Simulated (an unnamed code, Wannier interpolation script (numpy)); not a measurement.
# Lu: Hall response under strain, part 2 of 2

How sensitive is the Hall response of Lu to the lattice?

unnamed code; LDA, plane waves, spinors with spin–orbit coupling; Wannier interpolation.

So far, spin Hall conductivity: step 4 (interpolation on dense meshes) 568; step 7 (Berry-phase sums) 1329.

## (9) Overlaps and projections

Level of this step: LDA plane-wave DFT on spinors with spin-orbit coupling, PAW potentials; Wannier functions (unnamed code).

The Wannier step is made anew for this run.

Trial orbitals: Lu 6s, Lu 6p, Lu 5d and Lu 4f (64 spinor functions). The windows are counted from the Fermi energy of the run before: outer to 26.1 eV above it, frozen to 3.0 eV.

input.yaml

```yaml
crystal:
  lattice:
    - [3.43507217, 0.0, 0.0]
    - [-1.71753608, 2.97485976, 0.0]
    - [0.0, 0.0, 5.772936]
  atoms:
    - { symbol: Lu, position: [0.3333333333, 0.6666666667, 0.25] }
    - { symbol: Lu, position: [0.6666666667, 0.3333333333, 0.75] }
kpoints:
  mp_grid: { grid: [7, 7, 4] }
scf:
  occupations: { method: fermi_dirac, width: 0.05 }
  n_extra_bands: 32
  max_iter: 120
hamiltonian:
  xc: lda
magnetization:
  noncollinear: true
  spin_orbit: true
checkpoint:
  read: ck
output:
  wannier:
    kmesh: [5, 5, 3]
    projections:
      - { species: Lu, l: s, shell: 6 }
      - { species: Lu, l: p, shell: 6 }
      - { species: Lu, l: d, shell: 5 }
      - { species: Lu, l: f, shell: 4 }
    seedname: w
    disentanglement:
      window: [7.08, 39.28]
      frozen_window: [7.08, 16.22]
      conv_tol: 1.0e-07
      mix: 1.0
    minimise: true
    conv_tol: 1.0e-05
    max_iter: 1500
    write_tb: true
```

The run is started by

```bash
> dft run input.yaml --threads 4 --pin off --max-ram 9216MiB --backend cpu --events-out ev --progress --plain --runs-dir out
```

Numbers of over 12 decimals in the logs are rounded to 6 here.

What it wrote:

```text
[...]
Crystal: 2 atoms, lattice volume = 58.993 Å³
Basis set: ecut = 420 eV, 1135 PW (Γ)
Bands: 82, of which v1, the nominal top of the filled ones, is band 50 counted from 1 (49 counted from 0)
Symmetry: 24 space group operations + 24 with time reversal
[...]
k-points: 24 of 196
Projection manifold: j_resolved (fully-relativistic pseudo-atomic orbitals)
[...]
WARN: <dir> 3726 periodic images of 3626 elements of H(R) lie 4.88e-4 to 1.95e-3 Å beyond their element's nearest image, near the 9.77e-4 Å window within which an element is shared among its images; whether they share it moves the interpolated H(k) by 7.9e-2 eV (Frobenius norm, root mean square over the Brillouin zone); at the model's own mesh points H(k) does not change
[key lines of the parts left out:]
SCF converged after 2 iterations
Magnetization: |M| = 0.0000 μB,  M = (+0.0000, +0.0000, +0.0000) μB
Free energy (F): -29018.599347 eV
Fermi energy:    13.218767 eV
```

Run time: 22 s. Hardware: 4 threads of Intel Xeon 6975P-C (Granite Rapids), shared host; peak memory 1.1 GiB; 65 s of CPU time.

Read from the output:

| Item | Value |
| --- | --- |
| gauge-invariant spread | 51.11 Å² |
| total spread | 65.22 Å² |
| line searches of the spread | 90 |
| subspace iterations | 100 |
| mean miss of frozen states between mesh points | 8.81e-4 eV |

## (10) Berry-phase sums

The script again builds its own model from the overlaps and sums it.

berry.in

```
seed = w
model = projections
fermi_energy = 13.21877
temperature = 300
threads = 4
electrons = 34
meshes = 15 15 9  35 35 21  50 50 30
reduce_mesh = true
outer_window = 7.08 39.10
frozen_window = 7.08 16.22
subspace_iterations = 15
spread_steps = 150
start = atomic
broadening = 0.2
bands_file = bands.tsv
path = 0 0 0  0.5 5e-10 0  0.33333333 0.33333333 0  0 0 0  0 0 0.5  0.5 5e-10 0.5
check_window = 1.5
```

The run is started by

```bash
> python berry.py berry.in
```

What it wrote:

```text
Wannier interpolation of Berry-phase quantities

 bands 108, functions 64, k-points 75 (5 5 3), neighbours 8
 states in the outer window: 86 to 90; frozen: 42 to 44
 subspace: Omega_I = 51.2356 A^2 after 15 iterations; least singular value of the projections 6.66e-02; spread descent 150 steps; share on the trial orbitals 0.9969
 total spread 66.4546 A^2
   n      centre (A)                     spread (A^2)
   1    0.1159    1.2752    1.8364     1.5916
   2   -0.1258    1.3108    1.8306     1.5708
   3    1.5960    1.6971    3.9370     1.6019
   4    1.8580    1.6746    3.9575     1.5909
   5    0.2468    2.4437    0.7163     1.6760
   6   -0.3656    2.3850    0.8019     1.6297
[...]
sums are averaged over 48 operations of the point group (24 with time reversal)
 Fermi level of the model for 34 electrons at 300 K: 13.2097 eV (-9 meV from the typed one)

 bands on the path within 1.5 eV of the Fermi level: miss against the run's own, r.m.s. 17.8 meV, largest 108 meV (964 levels)
 model ready after 74 s

 anomalous Hall conductivity at the Fermi level (S/cm)
   mesh            T = 0: yz          zx          xy    |  T: yz          zx          xy       seconds   points summed
   15   15    9          0.0         0.0         0.0  |         0.0         0.0         0.0       6.6      2025
   35   35   21          0.0         0.0         0.0  |         0.0         0.0         0.0       7.7      2400
   50   50   30          0.0         0.0         0.0  |         0.0         0.0         0.0      16.9      6300
 mesh 15 15 9: spin Hall z:xy x:yz y:zx     901.1     220.6      54.5; orbital    2742.0    1832.0    1538.4; Nernst   0.000   0.000   0.000
 mesh 35 35 21: spin Hall z:xy x:yz y:zx     893.2     228.2      57.4; orbital    2748.5    1847.9    1532.4; Nernst   0.000   0.000   0.000
 mesh 50 50 30: spin Hall z:xy x:yz y:zx     889.2     227.4      58.6; orbital    2747.9    1850.0    1537.9; Nernst   0.000   0.000   0.000
 largest part removed by the averaging on the shifted mesh 15 15 9 (noise of model and mesh): ahc 21, shc 17, ohc 154

 at the Fermi level, T = 300 K: states below 34.000, density of states 4.034 /eV a cell
[...]
plasma energies xx yy zz (eV):    3.210    3.210    4.654
[...]
spin Hall conductivity ((hbar/e) S/cm); rows current, columns field
   x         0.0        0.0        0.0
             0.0        0.0      227.4
             0.0      -58.6        0.0
   y         0.0        0.0     -227.4
             0.0        0.0        0.0
            58.6        0.0        0.0
   z         0.0      889.2        0.0
          -889.2        0.0        0.0
             0.0        0.0        0.0
 orbital (atom-centred) Hall conductivity ((hbar/e) S/cm); rows current, columns field
   x         0.0        0.0        0.0
             0.0        0.0     1850.0
             0.0    -1537.9        0.0
   y         0.0        0.0    -1850.0
             0.0        0.0        0.0
          1537.9        0.0        0.0
   z         0.0     2747.9        0.0
         -2747.9        0.0        0.0
             0.0        0.0        0.0
[...]
done after 105 s
```

Wall time 1.8 min (4 threads); peak memory 0.88 GiB; 3.4 min of CPU time.

The model follows the run's bands within 1.5 eV of the Fermi energy to 18 meV r.m.s. and 108 meV at worst, inside the 50 and 400 meV that were set as limits.

On the meshes from coarse to fine the spin Hall component z:xy at 300 K reads 901, 893 and 889 (hbar/e) S/cm. The last step changes it by under 1 %, so at the Fermi energy the sum has settled for this model.

## (11) The runs together

| run | spin Hall conductivity ((hbar/e) S/cm) | miss along the path near the Fermi energy, r.m.s. (eV) | core-minutes |
| --- | --- | --- | --- |
| unstrained | 568 | 0.0164 | 8.1 |
| axial strain +0.080 | 1329 | 0.0218 | 9.2 |
| axial strain +0.040 | 889 | 0.0178 | 9.2 |

The runs together, line z:xy. The spin Hall conductivity, z:xy by shift of the Fermi energy, zero at the neutral filling; values in (hbar/e) S/cm:

```csv
shift of the Fermi energy (eV),unstrained,axial strain +0.080,axial strain +0.040
-1.50,239,182,212
-1.40,276,204,245
-1.30,324,231,283
-1.20,391,269,331
-1.10,488,322,396
-1.00,578,406,492
-0.90,655,541,630
-0.80,726,712,771
-0.65,739,893,857
-0.55,1016,959,981
-0.45,1104,1380,1154
-0.35,1216,1518,1196
-0.25,1135,1513,1386
-0.15,857,1689,1331
-0.05,651,1520,1011
0.00,568,1329,889
0.05,498,1141,780
0.15,287,725,463
0.25,17.8,172,55.2
0.35,52.8,-65.9,8.8
0.45,30.8,-106,-22.6
0.55,-19.2,-142,-65.2
0.65,-59.4,-164,-96.8
0.80,-98.4,-171,-125
0.90,-139,-208,-170
1.00,-213,-294,-266
1.10,-315,-389,-391
1.20,-330,-408,-348
1.30,-368,-407,-352
1.40,-392,-292,-387
1.50,-406,-208,-376
```

The three components z:xy, x:yz and y:zx, in (ħ/e) S/cm:

```csv
run,z:xy,x:yz,y:zx
unstrained,568,210,88
axial strain +0.080,1329,237,71
axial strain +0.040,889,227,59
```

## (12) Outcome

| Quantity | Value |
| --- | --- |
| spin Hall conductivity z:xy, unstrained | 568 (hbar/e) S/cm |
| spin Hall conductivity z:xy, axial strain +0.080 | 1329 (hbar/e) S/cm |
| spin Hall conductivity z:xy, axial strain +0.040 | 889 (hbar/e) S/cm |

What this shows: The component that moves most, z:xy, spans 568 to 1329 (ħ/e) S/cm over the 3 runs whose values stand. Atoms moved with the cell and were not relaxed. The key l_leaves_out is set in some of the runs alone, so the orbital Hall values in their logs rest on different operators. Some of the Wannier steps also ran the program's own minimisation, which adds to their cost and isn't used in the sums. Axial strain changes the main axis by the stated share at fixed volume. Only the intrinsic part is computed; wherever there are carriers, scattering adds side-jump and skew parts of either sign.

[Logs and program files are shortened in this print: banners, set-up blocks, solver, clock and traceback lines can be left out without a mark of their own.]

[Logs are printed without paths, hosts, clocks, repeated set-up lines and the standing remarks that a program may print on its own settings, such as how far it seeks lower states.]

[Hosts, paths, dates, database ids (printed as entryN), source tags and the programs' standing remarks are cut or masked in the printed files.]

[Where a cell is said to come from a database of computed structures, the database is the Materials Project.]

[Lattice constants of own cells that a recipe calls measured were typed without a cited source.]
